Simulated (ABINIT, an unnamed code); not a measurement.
## P2Ru (Pnnm): bands and cutoff in G0W0 with ABINIT

Wanted: a converged G0W0 gap of P2Ru (Pnnm), or an estimate of the limit.

Method: LDA and many-body steps on it, plane waves, in ABINIT 10.8.3.

## 1. Set-up

It takes space group Pnnm (No. 58, orthorhombic). Conventional cell: a = 5.117 Å, b = 5.891 Å, c = 2.871 Å, α = 90.00°, β = 90.00°, γ = 90.00°. Nearest to P lie 1 P at 2.23 Å and 3 Ru at 2.35 to 2.37 Å. Nearest to Ru lie 6 P at 2.35 to 2.37 Å. Farther neighbours are not listed.

As a file:

```cif
data_structure
_symmetry_space_group_name_H-M 'Pnnm'
_symmetry_Int_Tables_number 58
_cell_length_a 5.1169
_cell_length_b 5.8915
_cell_length_c 2.8709
_cell_angle_alpha 90.000
_cell_angle_beta 90.000
_cell_angle_gamma 90.000
_cell_volume 86.55
loop_
_atom_site_label
_atom_site_type_symbol
_atom_site_symmetry_multiplicity
_atom_site_Wyckoff_symbol
_atom_site_fract_x
_atom_site_fract_y
_atom_site_fract_z
_atom_site_occupancy
P1 P 4 g 0.16170 0.37270 0.00000 1
Ru1 Ru 2 a 0.00000 0.00000 0.00000 1
```

The cell and positions come from the Crystallography Open Database and are kept as given unless a step says otherwise.

## 2. Empty states on the mesh, 4×2×4 mesh, 447 bands

This step: ABINIT 10.8.3; DFT, LDA, plane waves, norm-conserving pseudopotentials.

The sums over transitions need many empty states on a uniform mesh; this step solves for them.

The input, run.abi:

```
acell 3*1.0 Angstrom
rprim 
  5.116900000000 0.000000000000 0.000000000000
  0.000000000000 5.891500000000 0.000000000000
  0.000000000000 0.000000000000 2.870900000000
ntypat 2
znucl 15 44
natom 6
typat 1 1 1 1 2 2
xred 
  0.161700000000 0.372700000000 0.000000000000
  0.838300000000 0.627300000000 0.000000000000
  0.661700000000 0.127300000000 0.500000000000
  0.338300000000 0.872700000000 0.500000000000
  0.000000000000 0.000000000000 0.000000000000
  0.500000000000 0.500000000000 0.500000000000
pp_dirpath "pseudos"
pseudos "P.upf, Ru.upf"
ecut 40
ngkpt 4 2 4
nshiftk 1
shiftk 0 0 0
kptopt 1
chksymbreak 0
iscf -2
irdden 1
istwfk *1
nband 447
nbdbuf 40
tolwfr 1e-09
nstep 60
prtvol 0
indata_prefix "in"
outdata_prefix "out"
tmpdata_prefix "tmp"
```

Run with:

```sh
$ OMP_NUM_THREADS=1 mpirun -n 16 abinit run.abi > log
```

Numbers of over 12 decimals in the logs are rounded to 6 here.

Output:

```text
.Version 10.8.3 of ABINIT. v10.8.2 released Aug 2026.

 Symmetries : space group Pn n m (# 58); Bravais oP (primitive ortho.)
[... echo of the input left out ...]
== DATASET  1 ==================================================================
-   mpi_nproc: 16, omp_nthreads: 1 (-1 if OMP is not activated)
-    --> not optimal distribution: autoparal keyword recommended in input file <--

--- !DatasetInfo
iteration_state: {dtset: 1, }
dimensions: {natom: 6, nkpt: 18, mband: 447, nsppol: 1, nspinor: 1, nspden: 1, mpw: 7104, }
cutoff_energies: {ecut:  40.0, pawecutdg:  -1.0, }
[...]
5.79848    5.80156    5.80304    5.80482    5.82078    5.82485    5.83085    5.83151
   5.84063    5.84535    5.85720    5.86755    5.87869    5.88330    5.88421    5.88658
   5.89022    5.92273    5.92417    5.92632    5.92934    5.94131    5.97159
 prteigrs : prtvol=0 or 1, do not print more k-points.

== END DATASET(S) ==============================================================
================================================================================

 -outvars: echo values of variables after computation  --------
            nband         447
             nkpt          18
          spgroup          58
 [... the other variables as echoed above ...]

 Calculation completed.
```

Wall time 6.4 min (16 MPI ranks of Arm Neoverse V2, shared host); peak memory 2 GiB.

This step gave:

```yaml
gap: 0.4607 eV
k_of_the_valence_top: 0, 0.5, 0.5
k_of_the_conduction_bottom: 0, 0, 0.25
least_direct_gap: 1.336 eV
k_points_computed: 18
lowest_point_of_the_top_converged_band_above_the_valence_top: 138.2085 eV
```

On this mesh the gap is 0.461 eV.

The density comes from a self-consistent run that is not shown.

## 3. Screening, 4×2×4 mesh, 73 bands, screening to 95.2 eV

The RPA dielectric matrix is built and inverted for each q.

This step: RPA screening on LDA, plane waves, norm-conserving pseudopotentials.

run.abi, as its differences from that of step 2:

```diff
@@ -24,10 +24,11 @@
 chksymbreak 0
-iscf -2
-irdden 1
 istwfk *1
-nband 447
-nbdbuf 40
-tolwfr 1e-09
-nstep 60
-prtvol 0
+occopt 1
+irdwfk 1
+optdriver 3
+nband 73
+ecuteps 3.5
+inclvkb 2
+awtr 1
+symchi 1
 indata_prefix "in"
```

Output:

```text
.Version 10.8.3 of ABINIT. v10.8.2 released Aug 2026.

 Symmetries : space group Pn n m (# 58); Bravais oP (primitive ortho.)
[... echo of the input left out ...]
== DATASET  1 ==================================================================
-   mpi_nproc: 16, omp_nthreads: 1 (-1 if OMP is not activated)

--- !DatasetInfo
iteration_state: {dtset: 1, }
dimensions: {natom: 6, nkpt: 18, mband: 73, nsppol: 1, nspinor: 1, nspden: 1, mpw: 7104, }
cutoff_energies: {ecut:  40.0, pawecutdg:  -1.0, }
electrons: {nelect:   5.20000000E+01, charge:   0.00000000E+00, occopt:   1.00000000E+00, tsmear:   1.00000000E-02, }

 SCREENING: Calculation of the susceptibility and dielectric matrices

 Based on a program developped by R.W. Godby, V. Olevano, G. Onida, and L. Reining.
 Incorporated in ABINIT by V. Olevano, G.-M. Rignanese, and M. Torrent.
.Using double precision arithmetic ; gwpc =  8

[... cell and pseudopotentials left out ...]
--------------------------------------------------------------------------------

 ==== K-mesh for the wavefunctions ====
 Number of points in the irreducible wedge :    18
[... list of points left out ...]
 Together with  8 symmetry operations and time-reversal symmetry
 yields    32 points in the full Brillouin Zone.

 ==== Q-mesh for the screening function ====
 Number of points in the irreducible wedge :    18
[... list of points left out ...]
 Together with  8 symmetry operations and time-reversal symmetry
 yields    32 points in the full Brillouin Zone.

 setmesh: FFT mesh size selected  =    48x   54x   30
          total number of points  =        77760

 vcoul_init : cutoff-mode = AUXILIARY_FUNCTION
 q-points for optical limit:   1
     1)      0.000010    0.000020    0.000030

- screening: taking advantage of time-reversal symmetry
- Maximum band index for partially occupied states nbvw = 26
- Remaining bands to be divided among processors   nbcw = 47
- Number of bands treated by each node ~2

 Number of electrons calculated from density =   52.0000; Expected =   52.0000
 average of density, n =  0.089034
 r_s =    1.3893
 omega_plasma =   28.7828 [eV]

 calculating chi0 at frequencies [eV] :
  1    0.000000E+00    0.000000E+00
  2    0.000000E+00    2.878283E+01

--------------------------------------------------------------------------------
  q-point number  1        q = ( 0.000000, 0.000000, 0.000000) [r.l.u.]
--------------------------------------------------------------------------------
[... chi0 elements left out ...]
 For q-point:  0.000010 0.000020 0.000030
  dielectric constant =  14.6426
  dielectric constant without local fields =  15.4181

  Average fulfillment of the sum rule on Im[epsilon] for q-point    1 :     45.43  [%]
[... wings left out ...]
  q-point number  2        q = ( 0.250000, 0.000000, 0.000000) [r.l.u.]
--------------------------------------------------------------------------------
[... chi0 elements left out ...]
  Average fulfillment of the sum rule on Im[epsilon] for q-point    2 :     62.25  [%]

 [... 16 further q-points ...]
```

It took 56 s on 16 MPI ranks; peak memory 12 GiB; 15 min of CPU time.

This step gave:

```yaml
eps_infinity_with_local_fields_on_this_mesh_along_the_program_s_q_direction: 14.64
the_same_without_local_fields: 15.42
plasma_frequency: 28.78 eV
plane_waves_in_the_screening_matrix: 185
```

Local fields lower ε∞ by 5 %. On a Γ-centred mesh this coarse the value itself is usually too large, while a short band sum pulls it down.

## 4. 73 bands, 95.2 eV

The self-energy is evaluated for the states that the input lists, and the levels follow from it, in one-shot runs by the linearised quasiparticle equation.

This step: G0W0 on LDA, plane waves, norm-conserving pseudopotentials.

run.abi, as its differences from that of step 3:

```diff
@@ -27,8 +27,19 @@
 irdwfk 1
-optdriver 3
+optdriver 4
 nband 73
+gwcalctyp 0
+ecutsigx 40
+symsigma 1
+nkptgw 3
+kptgw 
+  0.0000000000 0.5000000000 0.5000000000
+  0.0000000000 0.0000000000 0.2500000000
+  0.0000000000 0.0000000000 0.0000000000
+bdgw 
+  25 28
+  25 28
+  25 28
 ecuteps 3.5
-inclvkb 2
-awtr 1
-symchi 1
+irdscr 1
+ppmodel 1
 indata_prefix "in"
```

Output:

```text
.Version 10.8.3 of ABINIT. v10.8.2 released Aug 2026.

 Symmetries : space group Pn n m (# 58); Bravais oP (primitive ortho.)
[... echo of the input left out ...]
== DATASET  1 ==================================================================
-   mpi_nproc: 16, omp_nthreads: 1 (-1 if OMP is not activated)

--- !DatasetInfo
iteration_state: {dtset: 1, }
dimensions: {natom: 6, nkpt: 18, mband: 73, nsppol: 1, nspinor: 1, nspden: 1, mpw: 7104, }
cutoff_energies: {ecut:  40.0, pawecutdg:  -1.0, }
electrons: {nelect:   5.20000000E+01, charge:   0.00000000E+00, occopt:   1.00000000E+00, tsmear:   1.00000000E-02, }

 SIGMA: Calculation of the GW corrections

 Based on a program developped by R.W. Godby, V. Olevano, G. Onida, and L. Reining.
 Incorporated in ABINIT by V. Olevano, G.-M. Rignanese, and M. Torrent.
.Using double precision arithmetic ; gwpc =  8

[... cell and pseudopotentials left out ...]
--------------------------------------------------------------------------------

 ==== K-mesh for the wavefunctions ====
 Number of points in the irreducible wedge :    18
[... list of points left out ...]
 Together with  8 symmetry operations and time-reversal symmetry
 yields    32 points in the full Brillouin Zone.

 ==== Q-mesh for screening function ====
 Number of points in the irreducible wedge :    18
[... list of points left out ...]
 Together with  8 symmetry operations and time-reversal symmetry
 yields    32 points in the full Brillouin Zone.

 vcoul_init : cutoff-mode = AUXILIARY_FUNCTION
 q-points for optical limit:   1
     1)      0.000010    0.000020    0.000030
 setmesh: FFT mesh size selected  =    60x   64x   32
          total number of points  =       122880

 Number of electrons calculated from density =   52.0000; Expected =   52.0000
 average of density, n =  0.089034
 r_s =    1.3893
 omega_plasma =   28.7828 [eV]

 === KS Band Gaps ===
  >>>> For spin  1
   Minimum direct gap =   1.3356 [eV], located at k-point      :   0.0000  0.5000  0.5000
   Fundamental gap    =   0.4606 [eV], Top of valence bands at :   0.0000  0.5000  0.5000
                                       Bottom of conduction at :   0.0000  0.0000  0.2500
 SIGMA fundamental parameters:
 PLASMON POLE MODEL  1
 number of plane-waves for SigmaX                 7043
 number of plane-waves for SigmaC and W            185
 number of plane-waves for wavefunctions          7043
 number of bands                                    73
 number of independent spin polarizations            1
 number of spinorial components                      1
 number of k-points in IBZ                          18
 number of q-points in IBZ                          18
 number of symmetry operations                       8
 number of k-points in BZ                           32
 number of q-points in BZ                           32
 number of frequencies for dSigma/dE                 9
 frequency step for dSigma/dE [eV]                0.25
 number of omega for Sigma on real axis              0
 max omega for Sigma on real axis  [eV]           0.00
 zcut for avoiding poles [eV]                     0.10

 EPSILON^-1 parameters (SCR file):
 dimension of the eps^-1 matrix on file            185
 dimension of the eps^-1 matrix used               185
 number of plane-waves for wavefunctions          7043
 number of bands                                    73
 number of q-points in IBZ                          18
 number of frequencies                               2
 number of real frequencies                          1
 number of imag frequencies                          1

 matrix elements of self-energy operator (all in [eV])

 Perturbative Calculation

--- !SelfEnergy_ee
iteration_state: {dtset: 1, }
kpoint     : [   0.000,    0.500,    0.500, ]
spin       : 1
KS_gap     :    1.336
QP_gap     :    2.365
Delta_QP_KS:    1.029
data: !SigmaeeData |
     Band     E0 <VxcDFT>   SigX SigC(E0)      Z dSigC/dE  Sig(E)    E-E0       E
       25  10.503 -13.249 -14.822   1.994   0.801  -0.248 -12.912   0.338  10.840
       26  10.503 -13.249 -14.822   1.994   0.801  -0.248 -12.912   0.338  10.840
       27  11.838 -19.937 -15.807  -2.372   0.778  -0.286 -18.571   1.367  13.205
       28  11.838 -19.937 -15.807  -2.372   0.778  -0.286 -18.571   1.367  13.205

--- !SelfEnergy_ee
iteration_state: {dtset: 1, }
kpoint     : [   0.000,    0.000,    0.250, ]
spin       : 1
KS_gap     :    1.342
QP_gap     :    2.003
Delta_QP_KS:    0.660
data: !SigmaeeData |
     Band     E0 <VxcDFT>   SigX SigC(E0)      Z dSigC/dE  Sig(E)    E-E0       E
       25   9.444 -16.029 -17.715   2.587   0.789  -0.267 -15.317   0.711  10.155
       26   9.621 -14.830 -16.920   2.726   0.789  -0.268 -14.328   0.501  10.122
[...]
--- !SelfEnergy_ee
iteration_state: {dtset: 1, }
kpoint     : [   0.000,    0.000,    0.000, ]
spin       : 1
KS_gap     :    1.832
QP_gap     :    1.442
Delta_QP_KS:   -0.390
data: !SigmaeeData |
     Band     E0 <VxcDFT>   SigX SigC(E0)      Z dSigC/dE  Sig(E)    E-E0       E
[...]
26  10.237 -20.759 -24.117   4.707   0.770  -0.299 -19.721   1.039  11.276
       27  12.069 -12.396  -8.812  -2.768   0.795  -0.258 -11.748   0.648  12.717
       28  13.580 -12.538  -8.136  -3.521   0.789  -0.268 -11.843   0.695  14.275

== END DATASET(S) ==============================================================
================================================================================

 -outvars: echo values of variables after computation  --------
           etotal      0.0000000000E+00
            nband          73
             nkpt          18
          spgroup          58
 [... the other variables as echoed above ...]

 Calculation completed.
```

The job ended after 5.8 s (16 MPI ranks; peak memory 3.6 GiB; 90 s of CPU time).

This step gave:

```yaml
g0w0_gap_on_the_points_computed: 0.8490 eV
starting_gap_on_the_mesh: 0.4607 eV
k_of_the_valence_top: 0, 0, 0
k_of_the_conduction_bottom: 0, 0, 0.25
z_at_the_valence_top: 0.77
z_at_the_conduction_bottom: 0.784
least_direct_g0w0_gap_on_the_computed_points: 1.441 eV
```

The gap on the mesh goes from 0.46 eV to 0.85 eV, a correction of +0.39 eV.

## 5. Screening, 4×2×4 mesh, 181 bands, screening to 176.9 eV

This step: RPA screening on LDA, plane waves, norm-conserving pseudopotentials.

run.abi, as its differences from that of step 4:

```diff
@@ -27,19 +27,8 @@
 irdwfk 1
-optdriver 4
-nband 73
-gwcalctyp 0
-ecutsigx 40
-symsigma 1
-nkptgw 3
-kptgw 
-  0.0000000000 0.5000000000 0.5000000000
-  0.0000000000 0.0000000000 0.2500000000
-  0.0000000000 0.0000000000 0.0000000000
-bdgw 
-  25 28
-  25 28
-  25 28
-ecuteps 3.5
-irdscr 1
-ppmodel 1
+optdriver 3
+nband 181
+ecuteps 6.5
+inclvkb 2
+awtr 1
+symchi 1
 indata_prefix "in"
```

Output:

```text
.Version 10.8.3 of ABINIT. v10.8.2 released Aug 2026.

 Symmetries : space group Pn n m (# 58); Bravais oP (primitive ortho.)
[... echo of the input left out ...]
== DATASET  1 ==================================================================
-   mpi_nproc: 16, omp_nthreads: 1 (-1 if OMP is not activated)

--- !DatasetInfo
iteration_state: {dtset: 1, }
dimensions: {natom: 6, nkpt: 18, mband: 181, nsppol: 1, nspinor: 1, nspden: 1, mpw: 7104, }
cutoff_energies: {ecut:  40.0, pawecutdg:  -1.0, }
electrons: {nelect:   5.20000000E+01, charge:   0.00000000E+00, occopt:   1.00000000E+00, tsmear:   1.00000000E-02, }

 SCREENING: Calculation of the susceptibility and dielectric matrices

 Based on a program developped by R.W. Godby, V. Olevano, G. Onida, and L. Reining.
 Incorporated in ABINIT by V. Olevano, G.-M. Rignanese, and M. Torrent.
.Using double precision arithmetic ; gwpc =  8

[... cell and pseudopotentials left out ...]
--------------------------------------------------------------------------------

 ==== K-mesh for the wavefunctions ====
 Number of points in the irreducible wedge :    18
[... list of points left out ...]
 Together with  8 symmetry operations and time-reversal symmetry
 yields    32 points in the full Brillouin Zone.

 ==== Q-mesh for the screening function ====
 Number of points in the irreducible wedge :    18
[... list of points left out ...]
 Together with  8 symmetry operations and time-reversal symmetry
 yields    32 points in the full Brillouin Zone.

 setmesh: FFT mesh size selected  =    48x   54x   30
          total number of points  =        77760

 vcoul_init : cutoff-mode = AUXILIARY_FUNCTION
 q-points for optical limit:   1
     1)      0.000010    0.000020    0.000030

- screening: taking advantage of time-reversal symmetry
- Maximum band index for partially occupied states nbvw = 26
- Remaining bands to be divided among processors   nbcw = 155
- Number of bands treated by each node ~9

 Number of electrons calculated from density =   52.0000; Expected =   52.0000
 average of density, n =  0.089034
 r_s =    1.3893
 omega_plasma =   28.7828 [eV]

 calculating chi0 at frequencies [eV] :
  1    0.000000E+00    0.000000E+00
  2    0.000000E+00    2.878283E+01

--------------------------------------------------------------------------------
  q-point number  1        q = ( 0.000000, 0.000000, 0.000000) [r.l.u.]
--------------------------------------------------------------------------------
[... chi0 elements left out ...]
 For q-point:  0.000010 0.000020 0.000030
  dielectric constant =  14.6052
  dielectric constant without local fields =  15.4881

  Average fulfillment of the sum rule on Im[epsilon] for q-point    1 :     73.83  [%]
[... wings left out ...]
  q-point number  2        q = ( 0.250000, 0.000000, 0.000000) [r.l.u.]
--------------------------------------------------------------------------------
[... chi0 elements left out ...]
  Average fulfillment of the sum rule on Im[epsilon] for q-point    2 :     82.69  [%]

 [... 16 further q-points ...]
```

Run time: 3.8 min. Hardware: 16 MPI ranks; peak memory 15 GiB.

This step gave:

| Property | Result |
| --- | --- |
| ε∞ with local fields, on this mesh, along the program's q direction | 14.61 |
| the same without local fields | 15.49 |
| plasma frequency | 28.78 eV |
| plane waves in the screening matrix | 449 |

(Part 1 of 2 ends here.)

[Paths, hosts, dates, memory and timing lines, banners, echoed tables and standing remarks are left out of the program output.]

[Logs are printed without paths, hosts, clocks, repeated set-up lines and the standing remarks that a program may print on its own settings, such as how far it seeks lower states.]

[Runs of the session that timed out or met a known fault of the program may be left out.]

[Hosts, paths, dates, database ids (printed as entryN), source tags and the programs' standing remarks are cut or masked in the printed files.]

[G0W0 gaps are taken among the corrected bands and points alone; a level outside them can change the order at an edge.]

[Where the unnamed code stands beside ABINIT at settings called matched, ABINIT's density can come from a denser mesh and the files from another edition; pairs whose starting gaps differed by over 0.03 eV were left out, so agreement reads better than it is.]
